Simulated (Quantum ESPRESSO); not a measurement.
# Near-edge structure at the O K edge of CaO (Lime, Fm-3m), part 2 of 3

Aim: the near-edge shape at the O K edge of CaO (Lime, Fm-3m), and what the core hole does to it.

Quantum ESPRESSO 7.5; X-ray absorption near-edge structure, plane-wave PAW PBE, one-electron final states by a Lanczos continued fraction.

So far. Step 2 (Ground state of the crystal): The mesh shows a gap of 3.66 eV, so the hole is first treated in a charged cell, without the excited electron. Step 3 (Spectrum without a core hole, O atom 2): Main maxima below 24 eV (height): 3.8 eV (2.17), 5.0 eV (1.72), 6.5 eV (2.28), 10.5 eV (1.64), 14.3 eV (1.16) and 22.5 eV (1.18). A K edge sees empty p states on the absorber.

## 6. The atom with a core hole

Level of this step: all-electron atom with a core hole and its PAW potential, PBE, scalar-relativistic (Quantum ESPRESSO).

The frozen core must hold the hole, so the absorber gets a data set of its own.

O.pbe-n-kjpaw-1sch.ld1.in

```
&input
   title='O', zed=8., rel=1, iswitch=3, dft='PBE',
   config='1s1 2s2 2p5'
/
&inputp
   file_pseudopw='O.pbe-n-kjpaw-1sch.UPF', author='',
   lpaw=.true.,
   pseudotype=3,
   lloc=-1,
   rcloc=1.1,
   which_augfun='PSQ',
   rmatch_augfun_nc=.true.,
   nlcc=.true.,
   new_core_ps=.true.,
   rcore=0.7,
   tm=.true.,
   zval=7,
   lgipaw_reconstruction=.true., use_paw_as_gipaw=.true.
/
4
2S  1  0  2.00  0.00  1.00  1.30  0.0
2S  1  0  0.00  1.00  1.00  1.30  0.0
2P  2  1  5.00  0.00  0.90  1.35  0.0
2P  2  1  0.00  0.05  0.90  1.35  0.0
```

Started as:

```sh
$ ld1.x < O.pbe-n-kjpaw-1sch.ld1.in > O.pbe-n-kjpaw-1sch.ld1.out
```

Log:

```text
     [... banner and references ...]
PAW data will be used for GIPAW calculation
     --------------------------- All-electron run ----------------------------

     O
     scalar relativistic calculation

     atomic number is  8.00
     dft =PBE   lsd =0 sic =0 latt =0  beta=0.20 tr2=1.0E-14
     Exchange-correlation= PBE
                           (   1   4   3   4   0   0   0)
     mesh =1095 r(mesh) =  99.04343 a.u. xmin = -7.00 dx = 0.01250
     1 Ry =  13.60569312 eV, c = 137.03599908

     n l     nl                  e(Ry)          e(Ha)          e(eV)
     1 0     1S 1( 1.00)       -42.2555       -21.1277      -574.9151
     2 0     2S 1( 2.00)        -1.9484        -0.9742       -26.5092
     2 1     2P 1( 5.00)        -0.8534        -0.4267       -11.6109

     final scf error:  9.0E-15 reached in  28 iterations

     Etot =    -110.691273 Ry,     -55.345636 Ha,   -1506.031488 eV

     Ekin =     110.377054 Ry,      55.188527 Ha,    1501.756329 eV
     Encl =    -271.747232 Ry,    -135.873616 Ha,   -3697.309445 eV
     Eh   =      64.143532 Ry,      32.071766 Ha,     872.717207 eV
     Exc  =     -13.464627 Ry,      -6.732313 Ha,    -183.195579 eV

     normalization and overlap integrals

     s(1S/1S) =  1.000000  <r> =   0.1922  <r2> =    0.0497  r(max) =   0.1266
     s(1S/2S) = -0.000243
     s(2S/2S) =  1.000000  <r> =   1.0648  <r2> =    1.3830  r(max) =   0.8151
     s(2P/2P) =  1.000000  <r> =   1.0977  <r2> =    1.6069  r(max) =   0.7104

     ------------------------ End of All-electron run ------------------------

     --------------------- Generating PAW atomic setup --------------------

      Generating local potential from pseudized AE potential:
      Matching radius rcloc =   1.1000

[...]
(   1   4   3   4   0   0   0)
     mesh =1095 r(mesh) =  99.04343 a.u. xmin = -7.00 dx = 0.01250
     1 Ry =  13.60569312 eV, c = 137.03599908

     n l     nl                  e(Ry)          e(Ha)          e(eV)
[...]
final scf error:  9.0E-15 reached in  28 iterations

     Etot =    -110.691273 Ry,     -55.345636 Ha,   -1506.031488 eV

     Ekin =     110.377054 Ry,      55.188527 Ha,    1501.756329 eV
     Encl =    -271.747232 Ry,    -135.873616 Ha,   -3697.309445 eV
     Eh   =      64.143532 Ry,      32.071766 Ha,     872.717207 eV
     Exc  =     -13.464627 Ry,      -6.732313 Ha,    -183.195579 eV

     normalization and overlap integrals

     s(1S/1S) =  1.000000  <r> =   0.1922  <r2> =    0.0497  r(max) =   0.1266
     s(1S/2S) = -0.000243
     s(2S/2S) =  1.000000  <r> =   1.0648  <r2> =    1.3830  r(max) =   0.8151
     s(2P/2P) =  1.000000  <r> =   1.0977  <r2> =    1.6069  r(max) =   0.7104

     ------------------------ End of All-electron run ------------------------

     ---------------------- Testing the pseudopotential ----------------------

     O
     scalar relativistic calculation

     atomic number is  8.00   valence charge is  7.00
     dft = SLA  PW   PBX  PBC   lsd =0 sic =0 latt =0  beta=0.20 tr2=1.0E-14
     mesh =1095 r(mesh) =  99.04343 xmin = -7.00 dx = 0.01250

     n l     nl             e AE (Ry)        e PS (Ry)    De AE-PS (Ry)
     1 0     2S   1( 2.00)       -1.94839       -1.94839        0.00000
     2 1     2P   1( 5.00)       -0.85338       -0.85339        0.00001

     eps = 6.0E-18  iter =  4

     Etot =    -110.691273 Ry,     -55.345636 Ha,   -1506.031488 eV
     Etotps =   -51.563652 Ry,     -25.781826 Ha,    -701.559225 eV

     Ekin =      48.398334 Ry,      24.199167 Ha,     658.492884 eV
     Encl =    -128.343327 Ry,     -64.171663 Ha,   -1746.199920 eV
     Ehrt =      41.845963 Ry,      20.922981 Ha,     569.343330 eV
     Ecxc =     -13.464622 Ry,      -6.732311 Ha,    -183.195520 eV
     (Ecc =      -0.076871 Ry,      -0.038436 Ha,      -1.045890 eV)

     ---------------------- End of pseudopotential test ----------------------
```

The job ended after 0.63 s (1 MPI rank of Arm Neoverse V2, shared host; peak memory 0.12 GiB).

Removing the core electron and adding it to the valence shell costs the free atom 534.9 eV.

## 7. Supercell with FCH, O atom 2

The holes are 5.9 Å apart. The excited electron is left out and a uniform background balances the charge.

scf.in

```
&control
   calculation='scf', prefix='x', pseudo_dir='../pp', outdir='tmp', tprnfor=.true.
/
&system
   ibrav=0, nat=12, ntyp=3, nbnd=52
   ecutwfc=50, ecutrho=360
   occupations='fixed'
   tot_charge=1
/
&electrons
   conv_thr=1.2e-07, electron_maxstep=120
   mixing_beta=0.5
/
ATOMIC_SPECIES
Ca 1.0 Ca.pbe-spn-kjpaw.UPF
Oh 1.0 O.pbe-n-kjpaw-1sch.UPF
O 1.0 O.pbe-n-kjpaw.UPF
CELL_PARAMETERS angstrom
  4.81300000 -2.40650000 2.40650000
  2.40650000 2.40650000 4.81300000
  -2.40650000 -4.81300000 2.40650000
ATOMIC_POSITIONS crystal
Ca   0.00000000 0.00000000 0.00000000
Ca   0.33333333 0.33333333 0.00000000
Ca   0.16666667 0.16666667 0.50000000
Ca   0.66666667 0.66666667 0.00000000
Ca   0.50000000 0.50000000 0.50000000
Ca   0.83333333 0.83333333 0.50000000
Oh   0.08333333 0.58333333 0.75000000
O    0.41666667 0.91666667 0.75000000
O    0.25000000 0.75000000 0.25000000
O    0.75000000 0.25000000 0.75000000
O    0.58333333 0.08333333 0.25000000
O    0.91666667 0.41666667 0.25000000
K_POINTS automatic
4 4 3 0 0 0
```

Started as:

```sh
$ OMP_NUM_THREADS=1 mpirun --oversubscribe --bind-to none -np 8 pw.x -nk 8 -in scf.in > scf.out
```

Log:

```text
     [... banner and references ...]
[banner, memory and clock lines left out]
using ibrav=0 with symmetry is DISCOURAGED, use correct ibrav instead

     G-vector sticks info

     bravais-lattice index     =            0
     lattice parameter (alat)  =      11.1394  a.u.
     unit-cell volume          =    1128.5880 (a.u.)^3
     number of atoms/cell      =           12
     number of atomic types    =            3
     number of electrons       =        96.00
     number of Kohn-Sham states=           52
     kinetic-energy cutoff     =      50.0000  Ry
     charge density cutoff     =     360.0000  Ry
     scf convergence threshold =      1.2E-07
     mixing beta               =       0.5000
     number of iterations used =            8  plain     mixing
     Exchange-correlation= SLA  PW   PBX  PBC
                           (   1   4   3   4   0   0   0)

     celldm(1)=  11.139363  celldm(2)=   0.000000  celldm(3)=   0.000000
     celldm(4)=   0.000000  celldm(5)=   0.000000  celldm(6)=   0.000000

     crystal axes: (cart. coord. in units of alat)
               a(1) = (   0.816497  -0.408248   0.408248 )
               a(2) = (   0.408248   0.408248   0.816497 )
               a(3) = (  -0.408248  -0.816497   0.408248 )

     reciprocal axes: (cart. coord. in units 2 pi/alat)
               b(1) = (  1.020621 -0.612372 -0.204124 )
               b(2) = ( -0.204124  0.612372  1.020621 )
               b(3) = ( -0.612372 -0.612372  0.612372 )

     PseudoPot. #1 for Ca:     Pseudo is Projector augmented-wave + core cor, Zval = 10.0

     ../pp/O.pbe-n-kjpaw-1sch.UPF
     Pseudo is Projector augmented-wave + core cor, Zval =  7.0
     Shape of augmentation charge: PSQ
[...]
estimated scf accuracy    <       0.00000029 Ry

     iteration # 29     ecut=    50.00 Ry     beta= 0.50
     Davidson diagonalization with overlap
     ethr =  1.78E-10,  avg # of iterations =  5.0

     End of self-consistent calculation

          k = 0.0000 0.0000 0.0000 (  6787 PWs)   bands (ev):

   -29.8716 -29.7710 -29.7487 -29.7485 -29.7476 -29.7474 -13.2921 -11.5430
   -11.3393 -11.2892 -11.2506 -11.1123 -11.0043 -10.9939 -10.9370 -10.8701
   -10.8050 -10.7813 -10.7333 -10.6692 -10.6557 -10.6223 -10.6215 -10.6175
   -10.5280  -7.3060  -6.7606  -6.6924  -6.6909  -6.3931   2.0067   2.0368
     2.0382   5.7459   6.3106   6.3383   6.5870   6.6102   6.8924   6.9008
     6.9302   6.9450   7.0359   7.0522   7.1086   7.8431   7.8488   7.8672
    12.3471  13.5402  13.8129  13.9901

     [... bands of 16 further k-points ...]

     highest occupied, lowest unoccupied level (ev):     7.8672   11.5414

!    total energy              =   -1063.82891580 Ry
     total all-electron energy =     -9030.817092 Ry
     estimated scf accuracy    <       0.00000009 Ry

     The total energy is the sum of the following terms:
     one-electron contribution =    -157.09182560 Ry
     hartree contribution      =     131.79361850 Ry
     xc contribution           =    -119.97700775 Ry
     ewald contribution        =    -506.32765720 Ry
     one-center paw contrib.   =    -412.22604375 Ry

     convergence has been achieved in  29 iterations

     Forces acting on atoms (cartesian axes, Ry/au):

     atom    1 type  1   force =    -0.00296308   -0.00296008    0.04508333
     atom    2 type  1   force =    -0.00145020   -0.04364213    0.00145020
     atom    3 type  1   force =     0.00296308    0.00296008   -0.04508333
[...]
atom   11 type  3   force =     0.00000000    0.00000000    0.00000000
     atom   12 type  3   force =     0.00407794    0.00000000    0.00407794

     Total force =     0.109929     Total SCF correction =     0.000148

     XML data file, charge density, pseudopotentials, collected wavefunctions
```

Run time: 1.8 min. Hardware: 8 MPI ranks; peak memory 0.22 GiB; 14 min of CPU time.

Energy with the hole: -122870.526 eV, cores included.

## 8. Spectrum with FCH, O atom 2

The Lanczos recursion gives the spectrum without computing empty bands; each polarisation needs a run of its own on the full k mesh. xe0 is set between filled and empty states, and states below it are cut. The file of filecore holds the core orbital, taken from the hole-free data set.

xspectra.in

```
&input_xspectra
   calculation='xanes_dipole', edge='K'
   prefix='x', outdir='tmp', xiabs=2, xe0=9.7043
   xonly_plot=.false., x_save_file='xanes.sav'
   xniter=3000, xcheck_conv=20, xerror=0.005
   xcoordcrys=.false., xepsilon(1)=1, xepsilon(2)=0, xepsilon(3)=0
/
&plot
   xnepoint=413, xemin=-10, xemax=45, terminator=.true., cut_occ_states=.true.
   xgamma=0.4
/
&pseudos
   filecore='../O.wfc'
/
&cut_occ
   cut_desmooth=0.1, cut_stepl=0.05, cut_stepu=0.05, cut_ierror=1e-5
/
5 5 4 0 0 0
```

xspectra_1.in, as its differences from xspectra.in of step 8:

```diff
@@ -5,3 +5,3 @@
    xniter=3000, xcheck_conv=20, xerror=0.005
-   xcoordcrys=.false., xepsilon(1)=1, xepsilon(2)=0, xepsilon(3)=0
+   xcoordcrys=.false., xepsilon(1)=0, xepsilon(2)=1, xepsilon(3)=0
 /
```

Started as:

```sh
$ OMP_NUM_THREADS=1 mpirun --oversubscribe --bind-to none -np 8 xspectra.x -nk 8 -in xspectra.in > xspectra.out
```

Log:

```text
     [... banner and references ...]
Reading input_file

     calculation: xanes_dipole

     xepsilon  [cartesian coordinates]:   1.000000   0.000000   0.000000

     xonly_plot: FALSE
        => complete calculation: Lanczos + spectrum plot

     filecore (core-wavefunction file): ../O.wfc

     main plot parameters:
        cut_occ_states: TRUE
        gamma_mode:  constant
        -> using xgamma [eV]:  0.40
        xemin [eV]: -10.00
        xemax [eV]:  45.00
        xnepoint:  413
        xe0 [eV]:   9.704300 (energy zero read in input file)

     WARNING: variable ef_r is obsolete

                      Reading SCF save directory: x.save

     tmp/x.save/

     Exchange-correlation= PBE
                           (   1   4   3   4   0   0   0)

     G-vector sticks info

                           Getting the Fermi energy

     From SCF save directory:
        ehomo [eV]:    7.8672 (highest occupied level)
        elumo [eV]:   11.5414 (lowest occupied level)
        ef    [eV]:    7.8672

     -> ef (in eV) will be written in x_save_file

                           Energy zero of the spectrum

     -> ef will NOT be used as energy zero of the spectrum
       (because xe0 read in input file)

     G-vector sticks info

     bravais-lattice index     =            0
     lattice parameter (alat)  =      11.1394  a.u.
     unit-cell volume          =    1128.5880 (a.u.)^3
     number of atoms/cell      =           12
     number of atomic types    =            3
     number of electrons       =        96.00
     number of Kohn-Sham states=           52
     kinetic-energy cutoff     =      50.0000  Ry
     charge density cutoff     =     360.0000  Ry
     Exchange-correlation= PBE
                           (   1   4   3   4   0   0   0)

     celldm(1)=  11.139363  celldm(2)=   0.000000  celldm(3)=   0.000000
     celldm(4)=   0.000000  celldm(5)=   0.000000  celldm(6)=   0.000000

     crystal axes: (cart. coord. in units of alat)
               a(1) = (   0.816497  -0.408248   0.408248 )
               a(2) = (   0.408248   0.408248   0.816497 )
               a(3) = (  -0.408248  -0.816497   0.408248 )

     reciprocal axes: (cart. coord. in units 2 pi/alat)
               b(1) = (  1.020621 -0.612372 -0.204124 )
               b(2) = ( -0.204124  0.612372  1.020621 )
               b(3) = ( -0.612372 -0.612372  0.612372 )

     PseudoPot. #1 for Ca:     Pseudo is Projector augmented-wave + core cor, Zval = 10.0

     ../pp/O.pbe-n-kjpaw-1sch.UPF
     Pseudo is Projector augmented-wave + core cor, Zval =  7.0
     Shape of augmentation charge: PSQ
     Using radial grid of 1095 points,  4 beta functions with:
                l(1) =   0
                l(2) =   0
                l(3) =   1
                l(4) =   1
     Q(r) pseudized with 0 coefficients

     ../pp/O.pbe-n-kjpaw.UPF
     Pseudo is Projector augmented-wave + core cor, Zval =  6.0
     Shape of augmentation charge: PSQ
     Using radial grid of 1095 points,  4 beta functions with:
                l(1) =   0
                l(2) =   0
                l(3) =   1
                l(4) =   1
     Q(r) pseudized with 0 coefficients

     atomic species   valence    mass     pseudopotential
     Ca               10.00     1.00000     Ca( 1.00)
     Oh                7.00     1.00000     O ( 1.00)
     O                 6.00     1.00000     O ( 1.00)

      4 Sym. Ops., with inversion, found

   Cartesian axes

     site n.     atom                  positions (alat units)
         1        Ca     tau(   1) = (   0.0000000   0.0000000   0.0000000  )
         2        Ca     tau(   2) = (   0.4082483  -0.0000000   0.4082483  )
         3        Ca     tau(   3) = (   0.0000000  -0.4082483   0.4082483  )
         4        Ca     tau(   4) = (   0.8164966   0.0000000   0.8164966  )
         5        Ca     tau(   5) = (   0.4082483  -0.4082483   0.8164966  )
         6        Ca     tau(   6) = (   0.8164966  -0.4082483   1.2247449  )
         7        Oh     tau(   7) = (  -0.0000000  -0.4082483   0.8164966  )
         8        O      tau(   8) = (   0.4082483  -0.4082483   1.2247449  )
         9        O      tau(   9) = (   0.4082483   0.0000000   0.8164966  )
        10        O      tau(  10) = (   0.4082483  -0.8164966   0.8164966  )
        11        O      tau(  11) = (   0.4082483  -0.4082483   0.4082483  )
        12        O      tau(  12) = (   0.8164966  -0.4082483   0.8164966  )

     number of k points=   100

     Number of k-points >= 100: set verbosity='high' to print them.

     Dense  grid:   130123 G-vectors     FFT dimensions: (  72,  72,  72)

     Smooth grid:    53955 G-vectors     FFT dimensions: (  54,  54,  54)

     The potential is recalculated from file :
     tmp/x.save/charge-density

     Starting wfcs are   72 atomic wfcs
     Checking if some PAW data can be deallocated...

               Reading core wavefunction file for the absorbing atom

     ../O.wfc successfully read

                              Attributing the PAW radii
                     for the absorbing atom [units: Bohr radius]

        PAW proj 1: r_paw(l= 0)= 1.95  (1.5*r_cut)
        PAW proj 2: r_paw(l= 0)= 1.95  (1.5*r_cut)
        PAW proj 3: r_paw(l= 1)= 2.03  (1.5*r_cut)
        PAW proj 4: r_paw(l= 1)= 2.03  (1.5*r_cut)

        NB: The calculation will not necessary use all these r_paw values.
            - For a edge in the electric-dipole approximation,
              only the r_paw(l=1) values are used.
            - For a K edge in the electric-quadrupole approximation,
              only the r_paw(l=2) values are used.

            - For a L2 or L3 edge in the electric-quadrupole approximation,

              all projectors (s, p and d) are used.

                          Starting XANES calculation
                     in the electric dipole approximation

     Method of calculation based on the Lanczos recursion algorithm
        - STEP 1: Construction of a kpoint-dependent Lanczos basis,
          in which the Hamiltonian is tridiagonal (each 'iter'
          corresponds to the calculation of one more Lanczos vector)
        - STEP 2: Calculation of the cross-section as a continued fraction
          averaged over the k-points.

     ... Begin STEP 1 ...

        Radial transition matrix element(s) used in the calculation of the
        initial vector of the Lanczos basis (|tilde{phi}_abs> normalized)
        | For PAW proj. (l=1) #1: radial matrix element =   0.158955460
        | For PAW proj. (l=1) #2: radial matrix element =   0.203554481

NB: the    13 k-point are not all listed below because npool=  8
        |-------------------------------------------------------------
        ! k-point #     1:  ( 0.0000,  0.0000,  0.0000),  0.0200,   1
        |-------------------------------------------------------------
 okvan= T
        |   Norm of the initial Lanczos vector: 0.10981434E+00
        |   Estimated error at iter     20:   1.00542234
        |   Estimated error at iter     40:   0.62485357
        |   Estimated error at iter     60:   0.31227649
        |   Estimated error at iter     80:   0.35841329
        |   Estimated error at iter    100:   0.26202362
[...]
!   => CONVERGED at iter    340 with error=  0.00342308
        |-------------------------------------------------------------
        ! k-point #     2:  (-0.1531, -0.1531,  0.1531),  0.0200,   1
        |-------------------------------------------------------------
 okvan= T
        |   Norm of the initial Lanczos vector: 0.10981495E+00
[...]
!   => CONVERGED at iter    380 with error=  0.00485060
        |-------------------------------------------------------------
     [... 10 further k-points ...]
        ! k-point #    13:  (-0.1225,  0.3674,  0.6124),  0.0200,   1
        |-------------------------------------------------------------
 okvan= T
        |   Norm of the initial Lanczos vector: 0.10980464E+00
[...]
|   Estimated error at iter    480:   0.00576610
        |   Estimated error at iter    500:   0.00671472
        |   Estimated error at iter    520:   0.00703018
        !   => CONVERGED at iter    540 with error=  0.00281902

     Results of STEP 1 successfully written in x_save_file
     x_save_file name:
     ->  xanes.sav
     x_save_file version:  2

     ... End STEP 1 ...

     ... Begin STEP 2 ...

     The spectrum is calculated using the following parameters:
        xe0 [eV]:    9.7043
        the occupied states are elimintate from the spectrum
        xemin [eV]: -10.00
        xemax [eV]:  45.00
        xnepoint:  413
        constant broadening parameter [eV]:    0.400
        Core level energy [eV]:  -543.1
         (from electron binding energy of neutral atoms in X-ray data booklet)

     Cross-section successfully written in xanes.dat

     ... End STEP 2 ...

                                END JOB XSpectra
```

The job ended after 2 min (8 MPI ranks; peak memory 0.15 GiB).

The O K spectrum, O atom 2, full core hole (charged cell) (energy from the lowest empty level; intensity scaled to a mean of 1 over the first 20 eV; the points at xe0, where the cut of filled states can leave a spike, are interpolated):

```csv
E (eV),intensity
-2.0,0.06
-1.5,0.08
-1.0,0.10
-0.5,0.13
0.0,0.20
0.5,0.35
1.0,0.61
1.5,1.11
2.0,1.73
2.5,2.33
3.0,2.45
3.5,2.23
4.0,1.55
4.5,1.53
5.0,1.56
5.5,1.58
6.0,1.83
6.5,1.40
7.0,1.01
7.5,0.90
8.0,0.84
8.5,0.80
9.0,0.80
9.5,0.93
10.0,1.34
10.5,1.18
11.0,0.92
11.5,0.76
12.0,0.67
12.5,0.60
13.0,0.60
13.5,0.84
14.0,1.11
14.5,0.71
15.0,0.47
15.5,0.43
16.0,0.44
16.5,0.47
17.0,0.57
17.5,0.58
18.0,0.61
18.5,0.59
19.0,0.55
19.5,0.60
20.0,0.77
20.5,1.07
21.0,1.52
21.5,1.73
22.0,1.71
22.5,1.82
23.0,2.19
23.5,2.87
24.0,2.36
24.5,1.25
25.0,0.77
25.5,0.55
26.0,0.45
26.5,0.40
27.0,0.36
27.5,0.34
28.0,0.35
28.5,0.39
29.0,0.48
29.5,0.67
30.0,0.79
30.5,0.79
31.0,0.85
31.5,1.03
32.0,1.24
```

Main maxima below 24 eV (height): 3.1 eV (2.49), 4.7 eV (1.59), 5.9 eV (1.83), 10.1 eV (1.37), 13.9 eV (1.14) and 23.7 eV (2.96). 

The hole costs E(hole) − E(ground) = 527.20 eV, and the lowest empty level of the hole cell lies at 11.54 eV, which puts the zero at 538.74 eV. One term is added: -8.91 eV, since the hole is spin-paired here and a spin-polarised one costs that much less in the free atom (computed apart). The photon energy is then 529.83 eV. The functional and the charged cell's background leave an error of a few eV in such absolute values.

[end of part 2 of 3]

[Banner, clock and machine lines of the logs are left out without a mark of their own.]

[Logs are printed without paths, hosts, clocks, repeated set-up lines and the standing remarks that a program may print on its own settings, such as how far it seeks lower states.]

[Hosts, paths, dates, database ids (printed as entryN), source tags and the programs' standing remarks are cut or masked in the printed files.]

[Lists of maxima count a maximum above −3 eV only where it reaches 4 % of the highest in the window and stands out from its surroundings by 2 % of it (1.5 % where it reaches 55 %); shoulders and weaker maxima are passed over, and of the rest the first, up to two pre-edge ones and the few strongest are named.]
